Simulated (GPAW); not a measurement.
# Bilayer T-SnS2: surface electronic structure

Aim: the bands that angle-resolved photoemission would see on bilayer T-SnS2, and the vacuum level. Spin–orbit coupling is left out of the bands unless a step names it.

Main program and level: GPAW 26.7.0; DFT, PBEsol, PAW datasets of GPAW, plane waves, scalar-relativistic.

The database entry behind the starting cell differs from later determinations by our own check (c about 0.5 % short), so it need not match the best structure at ambient conditions.

### 1. Set-up

Symmetry: P-3m1, No. 164, trigonal system. Conventional cell: a = 3.639 Å, b = 3.639 Å, c = 5.868 Å, α = 90.00°, β = 90.00°, γ = 120.00°. Sn has 6 S at 2.56 Å nearest. S has 3 Sn at 2.56 Å nearest. Farther neighbours and most contacts between anions are not listed.

Structure file:

```cif
data_structure
_symmetry_space_group_name_H-M 'P-3m1'
_symmetry_Int_Tables_number 164
_cell_length_a 3.6390
_cell_length_b 3.6390
_cell_length_c 5.8680
_cell_angle_alpha 90.000
_cell_angle_beta 90.000
_cell_angle_gamma 120.000
_cell_volume 67.30
loop_
_atom_site_label
_atom_site_type_symbol
_atom_site_symmetry_multiplicity
_atom_site_Wyckoff_symbol
_atom_site_fract_x
_atom_site_fract_y
_atom_site_fract_z
_atom_site_occupancy
Sn1 Sn 1 a 0.00000 0.00000 0.00000 1
S1 S 2 d 0.66667 0.33333 0.75000 1
```

### 2. The crystal that the slab is cut from

The crystal itself, as given and without relaxation, is the reference for what the surface changes.

The input, run.py:

```python
import json
import numpy as np
from ase import Atoms
from ase.parallel import paropen
from gpaw import GPAW, PW, FermiDirac, Mixer, MixerDif, setup_paths

setup_paths.insert(0, '.')
atoms = Atoms(['Sn', 'S', 'S'],
              cell=[[3.639, 0.0, 0.0], [-1.8195, 3.151466, 0.0], [0.0, 0.0, 5.868]],
              scaled_positions=[[0.0, 0.0, 0.0], [0.666667, 0.333333, 0.75], [0.333333, 0.666667, 0.25]],
              pbc=(True, True, True))
params = dict(mode=PW(420),
              xc='PBEsol',
              kpts={'size': (6, 6, 4), 'gamma': True},
              occupations=FermiDirac(0.02),
              nbands=-4,
              maxiter=200,
              txt='gs.txt')
atoms.calc = calc = GPAW(**params)
atoms.get_potential_energy()
ef = calc.get_fermi_level()
nk, ns = len(calc.get_ibz_k_points()), calc.get_number_of_spins()
out = dict(free=atoms.get_potential_energy(force_consistent=True), ef=ef, nel=calc.get_number_of_electrons(), cell=atoms.cell[:], frac=atoms.get_scaled_positions(wrap=False),
           eig=[[calc.get_eigenvalues(k, s) for k in range(nk)] for s in range(ns)], forces=atoms.get_forces(apply_constraint=False))
with paropen('out.json', 'w') as f:
    json.dump(out, f, default=lambda a: a.tolist())
```

Launch:

```
$ gpaw-setup -f PBEsol Sn > setup.log
$ gpaw-setup -f PBEsol S > setup.log
$ OMP_NUM_THREADS=1 mpirun -n 4 gpaw python run.py > run.log
```

Numbers of over 12 decimals in the logs are rounded to 6 here.

What it wrote:

```text
__  _  _
 | _ |_)|_||  |
 |__||  | ||/\| - 26.7.0

units:  Angstrom and eV
cores:  4
OpenMP: True

Versions:

Paths:

Git-hashes:

OMP_NUM_THREADS: 1

Environment variables:
  GPAW_CPUPY:          False
  GPAW_DEBUG:          False
  GPAW_MPI_BACKEND:    cgpaw
  GPAW_MPI_OPTIONS:    None
  GPAW_NO_C_EXTENSION: False
  GPAW_NO_GPU_MPI:     False
  GPAW_TRACE:          False
  GPAW_USE_GPUS:       False

Input parameters:
  mode=PW(ecut=420.0),
  kpts=MonkhorstPack(size=(6, 6, 4), gamma=True),
  maxiter=200,
  nbands=-4,
  occupations=Occupations(name='fermi-dirac', width=0.02, fixmagmom=False),
  xc=XC(name='PBEsol')

Diagonalizing LCAO Hamiltonian
Converting LCAO to pw mode

            S

         S

       Sn

Atoms  # Å, Bohr magnetons
|   | symbol |         x |        y |        z |    initial magnetic moments |
|---|--------|-----------|----------|----------|-----------------------------|
| 0 |     Sn |  0.000000 | 0.000000 | 0.000000 | ( 0.0000,  0.0000,  0.0000) |
| 1 |      S |  1.819502 | 1.050488 | 4.401000 | ( 0.0000,  0.0000,  0.0000) |
| 2 |      S | -0.000002 | 2.100978 | 1.467000 | ( 0.0000,  0.0000,  0.0000) |

Unit cell  # Å
| periodic |         x |        y |        z |  lengths |     angles |
|----------|-----------|----------|----------|----------|------------|
|      yes |  3.639000 | 0.000000 | 0.000000 | 3.639000 |  90.000000 |
|      yes | -1.819500 | 3.151466 | 0.000000 | 3.639000 |  90.000000 |
|      yes |  0.000000 | 0.000000 | 5.868000 | 5.868000 | 120.000003 |

Number of symmetries: 2
Symmetry operations  # r_c * U_cc + t_c -> r_c
|   | kind |            matrix            |
|---|------|------------------------------|
| 0 |  E   |  1, 0, 0,  0, 1, 0,  0, 0, 1 |
| 1 |  i   | -1, 0, 0,  0,-1, 0,  0, 0,-1 |

BZ-sampling:
  Number of BZ points: 144
  Number of IBZ points: 76

  Monkhorst-Pack size: [6, 6, 4]
  Monkhorst-Pack shift: [0.083333, 0.083333, 0.125]

K-points  # in reciprocal-cell coordinates
|     |                                coordinates |     weight |
|-----|--------------------------------------------|------------|
|   0 | (  0.00000000,   0.00000000,   0.00000000) | 0.00694444 |
|   1 | (  0.00000000,   0.00000000,   0.25000000) | 0.01388889 |
|   2 | (  0.00000000,   0.00000000,   0.50000000) | 0.00694444 |
|   3 | (  0.00000000,   0.16666667,  -0.25000000) | 0.01388889 |
|   4 | (  0.00000000,   0.16666667,   0.00000000) | 0.01388889 |
|   5 | (  0.00000000,   0.16666667,   0.25000000) | 0.01388889 |
|   6 | (  0.00000000,   0.16666667,   0.50000000) | 0.01388889 |
|   7 | (  0.00000000,   0.33333333,  -0.25000000) | 0.01388889 |
|   8 | (  0.00000000,   0.33333333,   0.00000000) | 0.01388889 |
|   9 | (  0.00000000,   0.33333333,   0.25000000) | 0.01388889 |
| ... |                                            |            |
|  75 | (  0.50000000,   0.50000000,   0.50000000) | 0.00694444 |

Plane wave coefficients: 1338
Cutoff: 420.0 eV

Spin-components: 1 (collinear spins)
Bands:           17
Projectors:      16
Spin-degeneracy: 2
Datatype:        complex128

  Storage: CPU
  Wave functions: 27_183_680 bytes (6_795_920 per core)
  Projectors: 36_777_920 bytes (9_194_480 per core)

Parallelization:
  kpt:    4
  domain: 1
  band:   1

Density:
  Valence electrons: 26.0
  Components: 1
  Grid points: [18 18 28]
  Charge: 0.0  # |e|

Potential:
  Grid points: [18 18 28]

species:
  Sn:
    name:    Tin
    Z:       50.0
    valence: 14
    core:    36
    charge:  0.0  # [|e|]
    compensation charges:
      type: gauss
      rc: 0.38  # [Å]
      lmax: 2
    cutoffs:
      filter: 2.23  # [Å]
      core: 2.35  # [Å]
    projectors
    | kind |    occ | energy [eV] | rcut [Å] |
    |------|--------|-------------|----------|
    |   5s |  2.000 |     -10.584 |    1.201 |
    |   5p |  2.000 |      -3.711 |    1.270 |
    |   4d | 10.000 |     -25.798 |    1.185 |
    |    s |        |      16.628 |    1.201 |
    |    p |        |      23.501 |    1.270 |
    |    d |        |       1.413 |    1.185 |

    Using partial waves for Sn as LCAO basis

  S:
    name:    Sulfur
    Z:       16.0
    valence: 6
    core:    10
    charge:  0.0  # [|e|]
    compensation charges:
      type: gauss
      rc: 0.24  # [Å]
      lmax: 2
    cutoffs:
      filter: 1.77  # [Å]
      core: 1.66  # [Å]
    projectors
    | kind |    occ | energy [eV] | rcut [Å] |
    |------|--------|-------------|----------|
    |   3s |  2.000 |     -17.192 |    0.974 |
    |   3p |  4.000 |      -6.978 |    0.979 |
    |    s |        |      10.020 |    0.974 |
    |    p |        |      20.234 |    0.979 |
    |    d |        |       0.000 |    0.900 |

    Using partial waves for S as LCAO basis

Reference energy: -189616.302005  # eV

eigensolver:
  PPCG
  Converge bands: occupied
  niter=2

density mixing:
  MSR1-Mixer
  Pratt-step length: 0.05
  Maximum mixing coefficient: 0.75
  Old densities: 10
  SVD Regularization: 0.005
  Good broyden scale: 1.0
  Trust region scale: 1.0
  Backstep threshold: 4.0
  History deletion threshold: 6.0
  Fourier metric: weight=20.0, sigma=0.015

occupation numbers:
  Fermi-Dirac:
    width: 0.0200  # eV

poisson solver:
  ecut: 3360.0  # eV

xc functional:
  name: PBEsol with 2 nearest neighbor stencil

Initialization done in: 1.081 s

convergence criteria:
- Maximum [total energy] change in last 3 cyles: 0.0005 eV / valence electron
- Maximum integral of absolute [dens]ity change: 0.0001 electrons / valence electron
- Maximum integral of absolute [eigenst]ate change: 4e-08 eV^2 / valence electron
maximum number of iterations: 200

SCF iterations
|iter     |     time |      energy | eigst |  dens |
|---------|----------|-------------|-------|-------|
|iter:   1|       0s |  -14.783078 | +0.17 |       |
|iter:   2|       1s |  -14.707112 | -1.56 | -1.17 |
|iter:   3|       1s |  -14.395900 | -1.56 | -1.21 |
|iter:   4|       1s |  -14.360964 | -2.12 | -1.62 |
|iter:   5|       1s |  -14.359280 | -3.69 | -1.99 |
|iter:   6|       2s |  -14.358696c| -3.82 | -2.39 |
|iter:   7|       2s |  -14.358698c| -5.53 | -3.35 |
|iter:   8|       2s |  -14.358699c| -6.65 | -3.93 |
|iter:   9|       3s |  -14.358699c| -7.66c| -4.49c|

Converged in 9 steps
SCF loop duration: 2.757 s (0.306 s/step)
Energy contributions relative to reference atoms: (reference = -189616.302005)

Energy contributions:
  Kinetic:          21.431214
  Coulomb:         -19.506923
  Zero:              0.052713
  External:          0.000000
  Xc:              -16.335703
  Entropy:          -0.000000
  Spinorbit:         0.000000
  ----------------------------
  Free energy:     -14.358699
  Extrapolated:    -14.358699

dipole moment: (-6.061405, -10.498660, -19.548405)  # |e|*Ang

Fermi level: 5.449
Eigenvalues  # (at kpt = [0.000, 0.000, 0.000])
| band index |      eig [eV] | occ [0-2] |
|------------|---------------|-----------|
|          0 |       -16.169 |     2.000 |
|        ... |               |           |
|          5 |        -9.195 |     2.000 |
|          6 |        -7.073 |     2.000 |
|          7 |        -1.008 |     2.000 |
|          8 |         4.043 |     2.000 |
|          9 |         4.043 |     2.000 |
|         10 |         4.335 |     2.000 |
|         11 |         4.335 |     2.000 |
|         12 |         4.714 |     2.000 |
|         13 |         6.584 |     0.000 |
|         14 |         8.209 |     0.000 |
|         15 |        10.049 |     0.000 |
|         16 |        10.049 |     0.000 |

Gap: 1.380 eV
Transition (v -> c):
  (s=0, k=0, n=12, [0.00, 0.00, 0.00]) -> (s=0, k=12, n=13, [0.00, 0.50, 0.25])
Direct/indirect transitions are different
Direct gap: 1.864 eV
Transition at: (s=0, k=74, n=12, [0.50, 0.50, 0.25])

Forces  # eV/Ang
|        x |        y |        z |
|----------|----------|----------|
|  0.00000 |  0.00000 |  0.00000 |  # Sn   0
| -0.00001 |  0.00000 | -0.06841 |  # S    1
|  0.00001 | -0.00000 |  0.06841 |  # S    2

Force computation time: 0.024  # s
```

Elapsed: 5.2 s, on 4 MPI ranks of AMD EPYC 9R45, shared host; 20 s of CPU time.

A gap read on the k-mesh alone can miss the band edges.

Numbers from this step:

| Item | Value |
| --- | --- |
| free energy | -14.36 eV |
| Fermi energy | 5.449 eV |
| gap on the k-mesh | 1.380 eV |

At this level the gap is 1.38 eV on the k-mesh of the self-consistent run, which can miss the band edges.

(Part 1 of 4 ends here.)

[Logs are printed without paths, hosts, clocks, repeated set-up lines and the standing remarks that a program may print on its own settings, such as how far it seeks lower states.]

[Hosts, paths, dates, database ids (printed as entryN), source tags and the programs' standing remarks are cut or masked in the printed files.]

[Maps of the electrostatic potential energy from the unnamed code leave out the sawtooth potential of an applied field or a dipole correction, so their vacuum need not be flat; work functions include it.]
